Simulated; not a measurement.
# Collinear magnetic orders of EuGa4

Aim: find out whether EuGa4 carries moments, and which collinear order costs least.

Method: PBEsol with U = 6 eV on Eu f; plane-wave spin-polarised DFT, collinear, default PAW files, self-consistent single point.

**What experiment says.**

“Magnetic structure of divalent europium compound EuGa4 studied by single crystal time-of-flight neutron diffraction” (2016, arxiv:1607.02239) reports for EuGa4, BaAl4-type tetragonal, by single-crystal TOF neutron diffraction refinement (Ga self-flux grown single crystal, 4.5 K): moment (ordered moment per Eu, within the basal plane) 6.4 ± 0.2 μB [measured at 4.5 K, not extrapolated to zero; Eu2+ form factor assumed, two-domain model …].

Report form: the programs' logs are mostly left out.

The database entry behind the starting cell differs from later determinations by our own check (about 0.5 % long), so it need not match the best structure at ambient conditions.

In doubt: couplings from runs with rigid moments are approximate, which bears on exchange couplings and what follows from them.

### 1. The structure

It takes space group I4/mmm (No. 139, tetragonal). The conventional cell has a = 4.420 Å, b = 4.420 Å, c = 10.720 Å, α = 90.00°, β = 90.00°, γ = 90.00°. Nearest to Eu lie 16 Ga at 3.38 to 3.47 Å. Ga has 8 Ga at 2.61 to 3.13 Å and 4 Eu at 3.47 Å nearest. Nearest to Ga lie 5 Ga at 2.57 to 2.61 Å and 4 Eu at 3.38 Å. Farther neighbours are not listed.

### 2. Start 1: ferro +

The density is converged from the given moments; the state reached depends on that start.

All moments start parallel, the simplest order.

The input, input.yaml:

```yaml
crystal:
  lattice:
    - [-2.21, 2.21, 5.36]
    - [2.21, -2.21, 5.36]
    - [2.21, 2.21, -5.36]
  atoms:
    - { symbol: Eu, position: [0.0, 0.0, 0.0], spin: 7.0 }
    - { symbol: Ga, position: [0.75, 0.25, 0.5] }
    - { symbol: Ga, position: [0.25, 0.75, 0.5] }
    - { symbol: Ga, position: [0.38, 0.38, 0.0] }
    - { symbol: Ga, position: [0.62, 0.62, 0.0] }
magnetization:
  spin_polarized: true
kpoints:
  mp_grid: { grid: [12, 12, 12] }
hamiltonian:
  xc: pbesol
  hubbard:
    sites: [{ species: Eu, l: f, u_eff: 6.0 }]
    projectors: ortho-atomic
scf:
  occupations: { method: fermi_dirac, width: 0.1 }
  lower_state_search: "off"
checkpoint:
  write: ground.run
  compress: false
  write_wavefunctions: false
  write_every: 100000
output:
  write_density: true
  write_potential: true
  elf: true
  volumetric_format: npy
```

On the command line:

```sh
$ dft run input.yaml --threads 4 --pin off --max-ram 8192MiB --backend cpu --events-out ev --progress --plain --runs-dir out
```

It took 26 s on 4 threads of Intel Xeon 6975P-C (Granite Rapids), shared host; peak memory 1.6 GiB; 97 s of CPU time.

Site moment by atom:

```tsv
atom	site moment (μB)
Eu1	6.95
Ga2	-0.01
Ga3	-0.01
Ga4	-0.01
Ga5	-0.01
```

The run ends ferromagnetic, with moments up to 6.95 μB.

Spin density in the ac plane of the conventional cell at fractional y = 0.000, with atoms of Eu and Ga within 0.2 Å of it.

Values in e/Å³, 24 rows by 14 columns, each cell a mean:
```
 9  4  1  0  0  0  0  0  0  0  0  0  2  7
 1  0  0  0  0  0  0  0  0  0  0  0  0  1
 0  0  0  0  0  0  0  0  0  0  0  0  0  0
 0  0  0  0  0  0  0  0  0  0  0  0  0  0
 0  0  0  0  0  0  0  0  0  0  0  0  0  0
 0  0  0  0  0  0  0  0  0  0  0  0  0  0
 0  0  0  0  0  0  0  0  0  0  0  0  0  0
 0  0  0  0  0  0  0  0  0  0  0  0  0  0
 0  0  0  0  0  0  0  0  0  0  0  0  0  0
 0  0  0  0  0  0  0  0  0  0  0  0  0  0
 0  0  0  0  0  0  0  0  0  0  0  0  0  0
 0  0  0  0  0  0  0  0  0  0  0  0  0  0
 0  0  0  0  0  0  0  0  0  0  0  0  0  0
 0  0  0  0  0  0  0  0  0  0  0  0  0  0
 0  0  0  0  0  0  0  0  0  0  0  0  0  0
 0  0  0  0  0  0  0  0  0  0  0  0  0  0
 0  0  0  0  0  0  0  0  0  0  0  0  0  0
 0  0  0  0  0  0  0  0  0  0  0  0  0  0
 0  0  0  0  0  0  0  0  0  0  0  0  0  0
 0  0  0  0  0  0  0  0  0  0  0  0  0  0
 0  0  0  0  0  0  0  0  0  0  0  0  0  0
 0  0  0  0  0  0  0  0  0  0  0  0  0  0
 3  1  0  0  0  0  0  0  0  0  0  0  1  2
13  6  1  0  0  0  0  0  0  0  0  0  2 10
```
Columns run along a (4.4 Å), rows up along c (10.7 Å), edges of the conventional cell, whose origin can differ from the input's. Atoms in or near the plane, at fractional coordinates: Eu at (0.00, 0.00), Ga at (0.50, 0.75), Ga at (0.50, 0.25), Ga at (0.00, 0.38), Ga at (0.00, 0.62).

Valence density in the ac plane of the conventional cell at fractional y = 0.000, with atoms of Eu and Ga within 0.2 Å of it. It is the smooth field of the valence electrons, not physical close to the nuclei.

Values in e/Å³, 24 rows by 14 columns, each cell a mean:
```
10  6  2  1  0  0  0  0  0  0  0  1  4  8
 3  2  1  0  0  0  0  0  0  0  0  0  1  2
 0  0  0  0  0  0  0  0  0  0  0  0  0  0
 0  0  0  0  0  0  0  0  0  0  0  0  0  0
 0  0  0  0  0  1  2  4  2  0  0  0  0  0
 0  0  0  0  1  3 20 33  9  1  0  0  0  0
 0  0  0  0  0  2 11 19  6  1  0  0  0  0
 2  1  0  0  0  1  1  1  1  0  0  0  1  2
29  8  1  0  0  0  0  0  0  0  0  1  3 18
23  7  1  0  0  0  0  0  0  0  0  0  2 14
 2  1  0  0  0  0  0  0  0  0  0  0  1  1
 0  0  0  0  0  0  0  0  0  0  0  0  0  0
 0  0  0  0  0  0  0  0  0  0  0  0  0  0
 5  2  1  0  0  0  0  0  0  0  0  0  1  3
36 10  1  0  0  0  0  0  0  0  0  1  3 22
14  4  1  0  0  0  0  0  0  0  0  0  2  9
 1  1  0  0  0  1  2  4  2  1  0  0  0  1
 0  0  0  0  1  3 20 33  9  1  0  0  0  0
 0  0  0  0  0  2 11 19  6  1  0  0  0  0
 0  0  0  0  0  0  1  1  1  0  0  0  0  0
 0  0  0  0  0  0  0  0  0  0  0  0  0  0
 1  1  0  0  0  0  0  0  0  0  0  0  0  1
 5  3  1  0  0  0  0  0  0  0  0  1  2  4
13  8  3  1  0  0  0  0  0  0  0  1  5 10
```
Columns run along a (4.4 Å), rows up along c (10.7 Å), edges of the conventional cell, whose origin can differ from the input's. Atoms in or near the plane, at fractional coordinates: Eu at (0.00, 0.00), Ga at (0.50, 0.75), Ga at (0.50, 0.25), Ga at (0.00, 0.38), Ga at (0.00, 0.62).

ELF in the ac plane of the conventional cell at fractional y = 0.000, with atoms of Eu and Ga within 0.2 Å of it. It is the smooth field of the valence electrons, not physical close to the nuclei.

Ten even steps from '_' (0.06) to '@' (0.76), each cell a mean:
```
==%%@@++..__________::%%@@**
@@%%**::__..::--::____==##@@
--::..__..==++++++--..__..--
______::============--..____
__..::------....::----::....
::::------..__..__::------::
----==++--::______::==++==--
..::--++++==--::--==++==--..
..__::==****++++++**++--..__
____::==++++++++++++==--..__
::----====--::::::--====--::
******++--::____..::==******
====++++==::......--==++++==
..::--======------====--::..
..__::==++**++++****++--..__
__..::==**++====++****--::__
::--==++==--....::--++++--::
----====--..__..__::--====--
..::------::____..::----::::
____..------::::------::..__
______..--++++++++==::______
**++::__..::==++--..__..==**
@@@@%%--____..::..__..**@@@@
..##@@**..__________--%%@@==
```
Columns run along a (4.4 Å), rows up along c (10.7 Å), edges of the conventional cell, whose origin can differ from the input's. Atoms in or near the plane, at fractional coordinates: Eu at (0.00, 0.00), Ga at (0.50, 0.75), Ga at (0.50, 0.25), Ga at (0.00, 0.38), Ga at (0.00, 0.62).

### 3. Start 2: antiferro q=(0,0,1/2) +−

Wavevectors q are in fractions of the reciprocal vectors of the first cell as typed.

Now an order with opposed moments, at the same cutoff and smearing.

This order needs a doubled cell of 10 atoms.

input.yaml, the sections that differ from step 2:

```yaml
crystal:
  lattice:
    - [-2.21, 2.21, 5.36]
    - [2.21, -2.21, 5.36]
    - [4.42, 4.42, -10.72]
  atoms:
    - { symbol: Eu, position: [0.0, 0.0, 0.0], spin: 7.0 }
    - { symbol: Eu, position: [0.0, 0.0, 0.5], spin: -7.0 }
    - { symbol: Ga, position: [0.75, 0.25, 0.25] }
    - { symbol: Ga, position: [0.75, 0.25, 0.75] }
    - { symbol: Ga, position: [0.25, 0.75, 0.25] }
    - { symbol: Ga, position: [0.25, 0.75, 0.75] }
    - { symbol: Ga, position: [0.38, 0.38, 0.0] }
    - { symbol: Ga, position: [0.38, 0.38, 0.5] }
    - { symbol: Ga, position: [0.62, 0.62, 0.0] }
    - { symbol: Ga, position: [0.62, 0.62, 0.5] }
kpoints:
  mp_grid: { grid: [12, 12, 6] }
# magnetization, hamiltonian, scf, checkpoint: as in step 2
# output: removed
```

Elapsed: 43 s, on 4 threads; peak memory 4.3 GiB; 2.8 min of CPU time.

Site moment by atom:

```tsv
atom	site moment (μB)
Eu1	6.95
Eu2	-6.95
Ga3	0.00
Ga4	0.00
Ga5	0.00
Ga6	0.00
Ga7	0.00
Ga8	0.00
Ga9	0.00
Ga10	0.00
```

The run ends antiferromagnetic, with moments up to 6.95 μB, 0.0561 meV an atom above the first run in free energy.

### 4. Order 3, typed as antiferro q=(0,1/2,0) +−

This order needs a doubled cell of 10 atoms.

This run holds the same structure in another cell (b 6.205 → 12.409 Å, c 12.409 → 6.205 Å).

input.yaml, the sections that differ from step 3:

```yaml
crystal:
  lattice:
    - [-2.21, 2.21, 5.36]
    - [4.42, -4.42, 10.72]
    - [2.21, 2.21, -5.36]
  atoms:
    - { symbol: Eu, position: [0.0, 0.0, 0.0], spin: 7.0 }
    - { symbol: Eu, position: [0.0, 0.5, 0.0], spin: -7.0 }
    - { symbol: Ga, position: [0.75, 0.125, 0.5] }
    - { symbol: Ga, position: [0.75, 0.625, 0.5] }
    - { symbol: Ga, position: [0.25, 0.375, 0.5] }
    - { symbol: Ga, position: [0.25, 0.875, 0.5] }
    - { symbol: Ga, position: [0.38, 0.19, 0.0] }
    - { symbol: Ga, position: [0.38, 0.69, 0.0] }
    - { symbol: Ga, position: [0.62, 0.31, 0.0] }
    - { symbol: Ga, position: [0.62, 0.81, 0.0] }
kpoints:
  mp_grid: { grid: [12, 6, 12] }
# magnetization, hamiltonian, scf, checkpoint: as in step 3
```

Wall time 76 s (4 threads); peak memory 6.4 GiB.

Site moment by atom:

```tsv
atom	site moment (μB)
Eu1	6.95
Eu2	-6.95
Ga3	0.00
Ga4	0.00
Ga5	0.00
Ga6	0.00
Ga7	0.00
Ga8	0.00
Ga9	0.00
Ga10	0.00
```

The run ends antiferromagnetic, with moments up to 6.95 μB, 0.0637 meV an atom below the first run in free energy.

### 5. Run 4 (antiferro q=(1/2,1/2,1/2) +−)

The cell is doubled to 10 atoms to hold this order.

This run holds the same structure in another cell (a 6.205 → 12.409 Å, b 12.409 → 10.720 Å, c 6.205 → 4.420 Å, α 138.3 → 90.0°, β 138.3 → 69.1°, γ 60.5 → 30.2°).

input.yaml, the sections that differ from step 4:

```yaml
crystal:
  lattice:
    - [-4.42, 4.42, 10.72]
    - [0.0, 0.0, 10.72]
    - [0.0, 4.42, 0.0]
  atoms:
    - { symbol: Eu, position: [0.0, 0.0, 0.0], spin: 7.0 }
    - { symbol: Eu, position: [0.5, 0.0, 0.0], spin: -7.0 }
    - { symbol: Ga, position: [0.0, 0.25, 0.5] }
    - { symbol: Ga, position: [0.5, 0.25, 0.5] }
    - { symbol: Ga, position: [0.5, 0.75, 0.5] }
    - { symbol: Ga, position: [0.0, 0.75, 0.5] }
    - { symbol: Ga, position: [0.0, 0.38, 0.0] }
    - { symbol: Ga, position: [0.5, 0.38, 0.0] }
    - { symbol: Ga, position: [0.0, 0.62, 0.0] }
    - { symbol: Ga, position: [0.5, 0.62, 0.0] }
kpoints:
  mp_grid: { grid: [6, 12, 12] }
# magnetization, hamiltonian, scf, checkpoint: as in step 4
```

Run time: 25 s. Hardware: 4 threads; peak memory 3.1 GiB.

The run ends antiferromagnetic, with moments up to 6.96 μB, 0.636 meV an atom below the first run in free energy.

### 6. Ranking

Lowest of the starts tried; no proof of the ground state. Ranking, by row:

```tsv
typed order	final state	order kept	energy over the lowest (meV an atom)	energy (meV a magnetic atom)	largest moment (μB)	net moment (μB a cell)	atoms
antiferro q=(1/2,1/2,1/2) +-	antiferromagnetic	yes	0	0	6.96	0	10
antiferro q=(0,1/2,0) +-	antiferromagnetic	yes	0.573	2.863	6.955	0	10
ferro +	ferromagnetic	yes	0.636	3.181	6.949	7.024	5
antiferro q=(0,0,1/2) +-	antiferromagnetic	yes	0.692	3.462	6.954	0	10
```

### 7. Check by the couplings

Couplings from a run on the lowest state (rigid moments), for some of the shells:

```tsv
pair	distance (Å)	mean J (meV)	range within the shell (meV)
Eu–Eu	4.42	0.216	0
Eu–Eu	6.20	0.0105	0
Eu–Eu	6.25	0.0193	0
Eu–Eu	8.81	-0.0377	0
Eu–Eu	8.84	-8.7e-4	0
Eu–Eu	9.88	0.00703	0
Eu–Eu	10.72	0.0193	0
```

With E = −Σ J e·e over ordered pairs, summed pair by pair out to 10.80 Å, the orders cost (meV a magnetic atom):

```tsv
typed order	self-consistent	from the couplings
antiferro q=(1/2,1/2,1/2) +-	0.0	0.0
antiferro q=(0,1/2,0) +-	2.9	2.2
ferro +	3.2	2.1
antiferro q=(0,0,1/2) +-	3.5	2.9
```

### 8. What came out

| Property | Result |
| --- | --- |
| lowest state found | antiferromagnetic (typed antiferro q=(1/2,1/2,1/2) +−) |
| largest site moment in that state | 6.96 μB |
| net moment a cell in that state | 0 μB |
| next state | antiferromagnetic, 2.86 meV a magnetic atom higher |

**Reading.** Of the runs that finished, the antiferromagnetic state from the start «antiferro q=(1/2,1/2,1/2) +−» lies lowest, with moments up to 6.96 μB, 2.9 meV a magnetic atom below the next, another antiferromagnetic state. The moments on Eu change by no more than 1 % between the orders, so they keep their size. The couplings rank the orders otherwise than the self-consistent runs; why was not tested.

**Limits.** Only free energies at a smearing of 0.1 eV are compared; with states at the Fermi level the differences shift at zero width. Only the starts of this study were tried; further patterns, canted and longer-period orders are not in the ranking. Computed site moments are spin alone, inside a sphere; measured ones hold the orbital part as well. The cell is a database entry; whether it is the phase that this substance takes at low temperature was not checked, so the results belong to this structure alone. The program's own search for lower states was off in the run that this rests on. The 4f shell is half filled, so it carries no orbital moment to first order.

Computed beside measured:

| quantity | measured | PBEsol with U = 6 eV on Eu f |
| --- | --- | --- |
| moment (Eu) (μB) | 6.4 | 6.96 (+8.7 %) |

Measured values from arxiv:1607.02239 (2016).

Verdict: The moment is off by +8.7 %. No cell relaxation is part of this session.

[Logs and program files are shortened in this print: banners, set-up blocks, solver, clock and traceback lines can be left out without a mark of their own.]

[Logs are printed without paths, hosts, clocks, repeated set-up lines and the standing remarks that a program may print on its own settings, such as how far it seeks lower states.]

[Hosts, paths, dates, database ids (printed as entryN), source tags and the programs' standing remarks are cut or masked in the printed files.]

[Where a cell is said to come from a database of computed structures, the database is the Materials Project.]
